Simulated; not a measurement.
## Collinear magnetic orders of SrFeO3

A self-consistent run ends on one state, which hangs on the start. Several orders of SrFeO3 are therefore started and their energies compared.

Calculated with an electronic-structure code; PBE with U = 4.5 eV on Fe d; plane-wave spin-polarised DFT, collinear, default PAW files, self-consistent single point.

**Measured values to reproduce.**

“Neutron diffraction study of spin and charge ordering in SrFeO(3-delta)” (2012, arxiv:1207.0921) reports for SrFeO3, cubic perovskite, by single-crystal neutron diffraction (floating-zone crystal annealed at 5 kbar oxygen, 2 K): moment (ordered Fe4+ moment in helical phase I) 2.96 ± 0.012 μB.

### Step 1. Set-up

It takes space group Pm-3m (No. 221, cubic). Conventional cell: a = 3.829 Å, b = 3.829 Å, c = 3.829 Å, α = 90.00°, β = 90.00°, γ = 90.00°. Nearest to Sr lie 12 O at 2.71 Å. Nearest to Fe lie 6 O at 1.91 Å. Nearest to O lie 2 Fe at 1.91 Å and 4 Sr at 2.71 Å. Farther neighbours and most contacts between anions are not listed.

### Step 2. Start 1: ferro +

The first start has every moment pointing the same way.

input.yaml reads:

```yaml
crystal:
  lattice:
    - [3.8288137933, 0.0, 0.0]
    - [0.0, 3.8288137933, 0.0]
    - [0.0, 0.0, 3.8288137933]
  atoms:
    - { symbol: Sr, position: [0.0, 0.0, 0.0] }
    - { symbol: Fe, position: [0.5, 0.5, 0.5], spin: 4.0 }
    - { symbol: O, position: [0.0, 0.5, 0.5] }
    - { symbol: O, position: [0.5, 0.0, 0.5] }
    - { symbol: O, position: [0.5, 0.5, 0.0] }
magnetization:
  spin_polarized: true
kpoints:
  mp_grid: { grid: [8, 8, 8] }
hamiltonian:
  xc: pbe
  hubbard: { sites: [{ species: Fe, l: d, u_eff: 4.5 }] }
scf:
  occupations: { method: fermi_dirac, width: 0.02 }
checkpoint:
  write: ground.run
  compress: false
  write_wavefunctions: false
  write_every: 100000
```

Launch:

```bash
$ dft run input.yaml --threads 4 --pin off --max-ram 8192MiB --backend cpu --events-out ev --progress --plain --runs-dir out
```

Numbers of over 12 decimals in the logs are rounded to 6 here.

The program printed:

```text
Sr: projections on atomic orbitals take those of the free atom [Ar 3d10] 4s2 4p6 5s2, of charge +0.00 (hamiltonian.pseudopotentials.projection_atoms); the dataset's partial waves leave at most 2.8e-6 of an orbital's norm unspanned inside its sphere
Fe: projections on atomic orbitals take those of the free atom [Ne] 3s2 3p6 3d6 4s2, of charge +0.00 (hamiltonian.pseudopotentials.projection_atoms); the dataset's partial waves leave at most 1.1e-6 of an orbital's norm unspanned inside its sphere
O: projections on atomic orbitals take those of the free atom [He] 2s2 2p4, of charge +0.00 (hamiltonian.pseudopotentials.projection_atoms); the dataset's partial waves leave at most 1.9e-8 of an orbital's norm unspanned inside its sphere
Engine: dft, aarch64-unknown-linux-gnu
Pseudopotentials: kind: paw
Pseudopotential: Sr, paw, valence charge 10, recommended cutoff 420 eV (normal), Sr.paw
Pseudopotential: Fe, paw, valence charge 16, recommended cutoff 420 eV (normal), Fe.paw
Pseudopotential: O, paw, valence charge 6, recommended cutoff 420 eV (normal), O.paw
Functional definition: PBE
  parameter kappa = 0.804
  parameter beta = 0.066725
  exchange = pbe_x(kappa = kappa, mu = beta*pi^2/3)
  correlation = pbe_c(beta = beta)
Crystal: 5 atoms, lattice volume = 56.130 Å³
Basis set: ecut = 420 eV, 1045 PW (Γ)
Bands: 29, of which v1, the nominal top of the filled ones, is band 22 counted from 1 (21 counted from 0)
Symmetry: 48 space group operations
Space group: Pm-3m (ITA 221), of the structure as read, at distance tolerance 3.8e-5 Å
Magnetic group: BNS 221.92 (UNI 1594), of the structure as read, at distance tolerance 3.8e-5 Å
k-points: 35 of 512
Non-local potential: Sr, projectors of the file, l = 0: 3, l = 1: 2, l = 2: 2
Non-local potential: Fe, projectors of the file, l = 0: 3, l = 1: 2, l = 2: 3, l = 3: 1
Non-local potential: O, projectors of the file, l = 0: 2, l = 1: 2, l = 2: 1
PAW form: soft (Blöchl's): semilocal exchange-correlation on the pseudo side does not see the compensation charge
PAW one-centre angular grid: Sr, 110 points (default); XC on 64 Gauss nodes
PAW one-centre angular grid: Fe, 590 points (default); XC on 64 Gauss nodes
PAW one-centre angular grid: O, 110 points (default); XC on 64 Gauss nodes
Initial density: superposition of atomic densities (chi_scale 0.1, normalization cell, long waves kept (reshape's long-wave potential 0.00 eV rms))
Starting moments: Σ|m| = 4 μB on 1 of 5 sites
Initial wavefunctions: pseudopotential atomic-orbital guess
Functional: x = pbe(κ = 0.804, μ = 0.219515), c = pbe(β = 0.066725)
SCF iter   1: F=—  HF=-9726.652093 eV  |F-HF|=—  |Δ(HF+E_count)|=         —  Δρ=3.55e-2 (↑3.55e-2 ↓3.40e-2)  dr2=1.79e0  dr2_m=2.08e-1  M=4.000 μB ∫|m|=4.241 μB  β_m=1.00  ethr=3.10e-3  ⟨swp⟩=7.7  Hψ=9805  notcnv=0
preconditioner: auto → Resta (q_TF=auto, 2.620 Å⁻¹)  ε∞=5.8  [insulator: Δε(μ)=0.122 eV  Ē_g=13.213 eV  σ=0.020 eV  W_gap=0.87  n_scr=18 (ndim 8)  ℏωp=28.9 eV  f_vac=0.000  D(μ)=0.17/eV (n_scr^D=0)  ε∞_Penn≈5.8]
spin=Collinear: Resta preconditioning applied to the charge; magnetization (m = ρ↑ − ρ↓) channel mixes plain (no charge-response kernel on spin).
SCF iter   2: F=—  HF=-9726.641613 eV  |F-HF|=—  |Δ(HF+E_count)|=   1.05e-2  Δρ=2.11e-2 (↑2.06e-2 ↓2.11e-2)  dr2=1.14e0  dr2_m=3.51e-3  M=4.000 μB ∫|m|=4.294 μB  β_m=1.00  ethr=3.10e-3  ⟨swp⟩=2.2  Hψ=2933  notcnv=0  defer=154
SCF iter   3: F=—  HF=-9726.540707 eV  |F-HF|=—  |Δ(HF+E_count)|=   1.01e-1  Δρ=9.71e-3 (↑7.26e-3 ↓9.71e-3)  dr2=1.07e-1  dr2_m=6.38e-3  M=4.000 μB ∫|m|=4.260 μB  β_m=0.30  ethr=2.58e-3  ⟨swp⟩=2.8  Hψ=3597  notcnv=0  defer=154
SCF iter   4: F=—  HF=-9726.598763 eV  |F-HF|=—  |Δ(HF+E_count)|=   5.81e-2  Δρ=5.67e-3 (↑5.56e-3 ↓5.67e-3)  dr2=3.27e-2  dr2_m=3.71e-3  M=4.000 μB ∫|m|=4.255 μB  β_m=0.30  ethr=2.44e-4  ⟨swp⟩=3.2  Hψ=4201  notcnv=0  defer=151
SCF iter   5: F=—  HF=-9726.643667 eV  |F-HF|=—  |Δ(HF+E_count)|=   4.49e-2  Δρ=3.68e-3 (↑3.68e-3 ↓2.96e-3)  dr2=5.00e-3  dr2_m=3.96e-3  M=4.000 μB ∫|m|=4.245 μB  β_m=0.30  ethr=7.43e-5  ⟨swp⟩=2.5  Hψ=3832  notcnv=0  defer=151
SCF iter   6: F=—  HF=-9726.665943 eV  |F-HF|=—  |Δ(HF+E_count)|=   2.23e-2  Δρ=4.43e-3 (↑1.68e-3 ↓4.43e-3)  dr2=6.20e-3  dr2_m=4.29e-3  M=4.000 μB ∫|m|=4.232 μB  β_m=0.30  ethr=1.14e-5  ⟨swp⟩=2.2  Hψ=3496  notcnv=0  defer=151
SCF iter   7: F=—  HF=-9726.676074 eV  |F-HF|=—  |Δ(HF+E_count)|=   1.01e-2  Δρ=2.13e-3 (↑2.13e-3 ↓1.94e-3)  dr2=6.72e-5  dr2_m=2.08e-3  M=4.000 μB ∫|m|=4.230 μB  β_m=0.30  ethr=1.14e-5  ⟨swp⟩=2.7  Hψ=3505  notcnv=0  defer=151
SCF iter   8: F=—  HF=-9726.681776 eV  |F-HF|=—  |Δ(HF+E_count)|=   5.70e-3  Δρ=1.75e-3 (↑1.65e-3 ↓1.75e-3)  dr2=6.13e-5  dr2_m=1.47e-3  M=4.000 μB ∫|m|=4.226 μB  β_m=0.30  ethr=1.53e-7  ⟨swp⟩=2.0  Hψ=3670  notcnv=0  defer=151
Mixer restart at iter 8: flushing history
spin-set hold released at iteration 8 (site moments contracting): the magnetisation degrees of freedom join the quasi-Newton model from the next iteration; the mixer history was flushed
SCF iter   9: F=—  HF=-9726.684748 eV  |F-HF|=—  |Δ(HF+E_count)|=   2.97e-3  Δρ=1.40e-3 (↑1.39e-3 ↓1.40e-3)  dr2=2.93e-5  dr2_m=9.84e-4  M=4.000 μB ∫|m|=4.223 μB  β_m=0.65  ethr=1.39e-7  ⟨swp⟩=2.0  Hψ=3486  notcnv=0  defer=151
SCF iter  10: F=—  HF=-9726.688248 eV  |F-HF|=—  |Δ(HF+E_count)|=   3.50e-3  Δρ=5.91e-4 (↑2.10e-4 ↓5.91e-4)  dr2=6.49e-5  dr2_m=8.20e-5  M=4.000 μB ∫|m|=4.211 μB  β_m=0.82  ethr=6.65e-8  ⟨swp⟩=3.0  Hψ=4259  notcnv=0  defer=151
SCF iter  11: F=—  HF=-9726.688335 eV  |F-HF|=—  |Δ(HF+E_count)|=   8.70e-5  Δρ=4.34e-4 (↑4.34e-4 ↓3.14e-4)  dr2=2.35e-4  dr2_m=5.55e-6  M=4.000 μB ∫|m|=4.210 μB  β_m=0.73  ethr=6.65e-8  ⟨swp⟩=2.0  Hψ=3641  notcnv=0  defer=151
SCF iter  12: F=—  HF=-9726.688306 eV  |F-HF|=—  |Δ(HF+E_count)|=   2.81e-5  Δρ=1.34e-4 (↑1.34e-4 ↓5.85e-5)  dr2=1.32e-5  dr2_m=1.45e-6  M=4.000 μB ∫|m|=4.208 μB  β_m=0.86  ethr=6.65e-8  ⟨swp⟩=2.0  Hψ=3546  notcnv=0  defer=151
SCF iter  13: F=—  HF=-9726.688307 eV  |F-HF|=—  |Δ(HF+E_count)|=   2.54e-7  Δρ=4.75e-5 (↑4.75e-5 ↓2.59e-5)  dr2=1.64e-6  dr2_m=1.64e-7  M=4.000 μB ∫|m|=4.207 μB  β_m=0.72  ethr=3.00e-8  ⟨swp⟩=1.5  Hψ=2264  notcnv=0  defer=151
SCF iter  14: F=—  HF=-9726.688307 eV  |F-HF|=—  |Δ(HF+E_count)|=   1.53e-7  Δρ=9.07e-6 (↑9.07e-6 ↓7.92e-6)  dr2=1.04e-7  dr2_m=1.98e-9  M=4.000 μB ∫|m|=4.207 μB  β_m=0.86  ethr=3.72e-9  ⟨swp⟩=2.3  Hψ=2929  notcnv=0  defer=151
SCF iter  15: F=-9726.688307 eV  HF=-9726.688307 eV  |F-HF|=1.03e-8  |Δ(HF+E_count)|=   7.08e-9  Δρ=2.90e-6 (↑1.94e-6 ↓2.90e-6)  dr2=1.11e-8  dr2_m=2.13e-10  M=4.000 μB ∫|m|=4.207 μB  ethr=2.27e-10  ⟨swp⟩=2.0  Hψ=3820  notcnv=0
SCF 1 converged in 15 iterations: F = -9726.688307 eV  dr2 = 1.11e-8
  greatest PAW one-centre occupation: 1.001 electrons in one spin orbital (limit 2), on the Fe atom at site 1 (counted from 0), in its partial waves of l = 1
SCF converged after 15 iterations
Magnetization: 4.0000 μB (24.0000 up, 20.0000 down)
Absolute magnetization: 4.2215 μB (∫|ρ↑−ρ↓|, with the PAW one-centre terms)
Spin contamination: 0.1747 ħ² per cell (⟨S²⟩ above its minimum at these occupations)
Per-site moments (μB) at R_I (Å): [(0.00820519, 1.116794), (3.429634, 0.789693), (0.058218, 0.789693), (0.058218, 0.789693), (0.058218, 0.789693)]
Free energy (F): -9726.688307 eV
Harris-Foulkes:  -9726.688307 eV  (|F-HF|=1.03e-8)
Internal energy: -9726.687973 eV  (E = F + TS)
E sigma→0 (E₀):  -9726.688140 eV
Entropy (-TS):   -0.000334 eV (-0.067 meV/atom)
Fermi energy:    10.869653 eV
--- Per-component energies (eV) ---
  E_band       = -369.313199
  E_kinetic    = 1113.233019
  E_local      = -4335.850201  (includes V_loc(G=0)·N_el)
  E_nonlocal   = 564.742007
  E_hartree    = 1665.908222
  E_xc         = -513.401479
  E_vxc        = -597.481359  (∫ρ·V_xc dr)
  E_hubbard    = 2.420079  (on-site DFT+U / exact-exchange correction)
  E_vhub       = -8.360296  (the Hubbard potential's part of the band-sum identity)
  E_paw        = -4530.740459  (= ΣΔE_a)
  E_vpaw       = -437.427237  (= ΣTr[D̂ρ^β])
  E_aug_tail   = 0.008722  (compensation charges beyond the density's cutoff)
  E_ewald      = -3693.007883
  E_smearing   = -0.000334  (= −TS)
  E_closure    = -0.000000  (closes the sum)
  Σ components = -9726.688307   (vs F -9726.688307, Δ=0.00e0)
Occupation matrices written to <dir>
```

Run time: 2.5 s. Hardware: 4 threads of Arm Neoverse V2, shared host; peak memory 0.42 GiB.

The column dr2 measures how far the density is from self-consistency, as an energy; F and HF (Harris–Foulkes) agree once it is small.

Site moment by atom:

| atom | site moment (μB) |
| --- | --- |
| Sr1 | 0.01 |
| Fe2 | 3.43 |
| O3 | 0.06 |
| O4 | 0.06 |
| O5 | 0.06 |

The run ends ferromagnetic, with moments up to 3.43 μB.

### Step 3. Start 2: antiferro q=(1/2,1/2,1/2) +−

Wavevectors q are in fractions of the reciprocal vectors of the first cell as typed.

Opposed moments come next; the k mesh has the same density, so that energies compare.

To compare like with like, the orbital state of the lowest run so far is carried over.

The cell is doubled to 10 atoms to hold this order.

input.yaml reads:

```yaml
crystal:
  lattice:
    - [7.6576275866, 0.0, 0.0]
    - [3.8288137933, 3.8288137933, 0.0]
    - [3.8288137933, 0.0, 3.8288137933]
  atoms:
    - { symbol: Sr, position: [0.0, 0.0, 0.0] }
    - { symbol: Sr, position: [0.5, 0.0, 0.0] }
    - { symbol: Fe, position: [0.75, 0.5, 0.5], spin: 4.0 }
    - { symbol: Fe, position: [0.25, 0.5, 0.5], spin: -4.0 }
    - { symbol: O, position: [0.5, 0.5, 0.5] }
    - { symbol: O, position: [0.0, 0.5, 0.5] }
    - { symbol: O, position: [0.0, 0.0, 0.5] }
    - { symbol: O, position: [0.5, 0.0, 0.5] }
    - { symbol: O, position: [0.0, 0.5, 0.0] }
    - { symbol: O, position: [0.5, 0.5, 0.0] }
magnetization:
  spin_polarized: true
kpoints:
  mp_grid: { grid: [4, 8, 8] }
hamiltonian:
  xc: pbe
  hubbard:
    occupation_matrices:
      a1_more:
        matrix:
          - [0.8771, 0.0, 0.0, 0.0, 0.0]
          - [0.0, 0.9971, 0.0, 0.0, 0.0]
          - [0.0, 0.0, 0.9971, 0.0, 0.0]
          - [0.0, 0.0, 0.0, 0.8771, 0.0]
          - [0.0, 0.0, 0.0, 0.0, 0.9971]
      a1_less:
        matrix:
          - [0.2988, 0.0, 0.0, 0.0, 0.0]
          - [0.0, 0.1746, 0.0, 0.0, 0.0]
          - [0.0, 0.0, 0.1746, 0.0, 0.0]
          - [0.0, 0.0, 0.0, 0.2988, 0.0]
          - [0.0, 0.0, 0.0, 0.0, 0.1746]
    sites:
      - { site: 2, l: d, u_eff: 4.5, starting_ns: [{ spin: up, occupation_matrix: a1_more }, { spin: down, occupation_matrix: a1_less }] }
      - { site: 3, l: d, u_eff: 4.5, starting_ns: [{ spin: up, occupation_matrix: a1_less }, { spin: down, occupation_matrix: a1_more }] }
scf:
  occupations: { method: fermi_dirac, width: 0.02 }
  lower_state_search: "off"
checkpoint:
  write: ground.run
  compress: false
  write_wavefunctions: false
  write_every: 100000
```

The program printed:

```text
[...]
Crystal: 10 atoms, lattice volume = 112.259 Å³
Basis set: ecut = 420 eV, 2133 PW (Γ)
Bands: 58, of which v1, the nominal top of the filled ones, is band 44 counted from 1 (43 counted from 0)
Symmetry: 48 space group operations
[...]
k-points: 19 of 256
[...]
Starting moments: Σ|m| = 8 μB on 2 of 10 sites
Starting magnetic order: antiferromagnet; a translation exchanges its spin sublattices: spin-degenerate at every k-point
[...]
SCF iter   1: F=—  HF=-19452.796231 eV  |F-HF|=—  |Δ(HF+E_count)|=         —  Δρ=3.30e-2 (↑3.30e-2 ↓3.30e-2)  dr2=3.65e0  dr2_m=1.75e-1  M=0.000 μB ∫|m|=7.421 μB  β_m=1.00  ethr=3.10e-3  ⟨swp⟩=7.2  Hψ=4576  notcnv=0  defer=15
[...]
spin=Collinear: Kerker preconditioning applied to the charge; magnetization (m = ρ↑ − ρ↓) channel mixes plain (no charge-response kernel on spin).
SCF iter   2: F=—  HF=-19452.878919 eV  |F-HF|=—  |Δ(HF+E_count)|=   8.27e-2  Δρ=2.16e-2 (↑2.16e-2 ↓2.16e-2)  dr2=2.47e0  dr2_m=1.29e-2  M=0.000 μB ∫|m|=7.624 μB  β_m=1.00  ethr=3.10e-3  ⟨swp⟩=2.0  Hψ=1387  notcnv=0  defer=142
[...]
SCF iter  19: F=-19452.680242 eV  HF=-19452.680242 eV  |F-HF|=4.94e-8  |Δ(HF+E_count)|=  2.18e-11  Δρ=3.37e-6 (↑3.37e-6 ↓3.37e-6)  dr2=4.50e-8  dr2_m=3.48e-10  M=0.000 μB ∫|m|=7.440 μB  ethr=1.14e-10  ⟨swp⟩=2.0  Hψ=2019  notcnv=0
SCF 1 converged in 19 iterations: F = -19452.680242 eV  dr2 = 4.50e-8
[...]
SCF converged after 19 iterations
Magnetization: 0.0000 μB (44.0000 up, 44.0000 down)
Absolute magnetization: 7.4454 μB (∫|ρ↑−ρ↓|, with the PAW one-centre terms)
[...]
Per-site moments (μB) at R_I (Å): [(-3.9811968549113386e-16, 1.116794), (4.282464547350078e-16, 1.116794), (3.300809, 0.789693), (-3.300809, 0.789693), (-1.1250004992674068e-16, 0.789693), (1.2158607484635993e-16, 0.789693), (2.640802897421943e-17, 0.789693), (-3.389458867284575e-17, 0.789693), (3.3897152237250864e-17, 0.789693), (-2.815321891552204e-17, 0.789693)]
Free energy (F): -19452.680242 eV
[...]
Internal energy: -19452.668606 eV  (E = F + TS)
E sigma→0 (E₀):  -19452.674424 eV
Entropy (-TS):   -0.011636 eV (-1.164 meV/atom)
Fermi energy:    10.553582 eV
[...]
--- Specified on-site occupations, and those of the state reported ---
  electrons in the specified blocks: 11.7338 specified, 11.8399 found
  site 2 (l=d) ↓: largest change of an orbital's occupation 0.0784; electrons 1.1214 specified, 1.2028 found; spectral distance 0.1191
  site 3 (l=d) ↑: largest change of an orbital's occupation 0.0784; electrons 1.1214 specified, 1.2028 found; spectral distance 0.1191
[...]
Occupation matrices written to <dir>
```

Wall time 3.2 s (4 threads); peak memory 0.63 GiB; 12 s of CPU time.

Site moment by atom:

| atom | site moment (μB) |
| --- | --- |
| Sr1 | 0.00 |
| Sr2 | 0.00 |
| Fe3 | 3.30 |
| Fe4 | -3.30 |
| O5 | 0.00 |
| O6 | 0.00 |
| O7 | 0.00 |
| O8 | 0.00 |
| O9 | 0.00 |
| O10 | 0.00 |

The run ends antiferromagnetic, with moments up to 3.30 μB, 69.6 meV an atom above the first run in free energy.

(Part 1 of 2 ends here.)

[Logs and program files are shortened in this print: banners, set-up blocks, solver, clock and traceback lines can be left out without a mark of their own.]

[Logs are printed without paths, hosts, clocks, repeated set-up lines and the standing remarks that a program may print on its own settings, such as how far it seeks lower states.]

[Hosts, paths, dates, database ids (printed as entryN), source tags and the programs' standing remarks are cut or masked in the printed files.]

[Where a cell is said to come from a database of computed structures, the database is the Materials Project.]
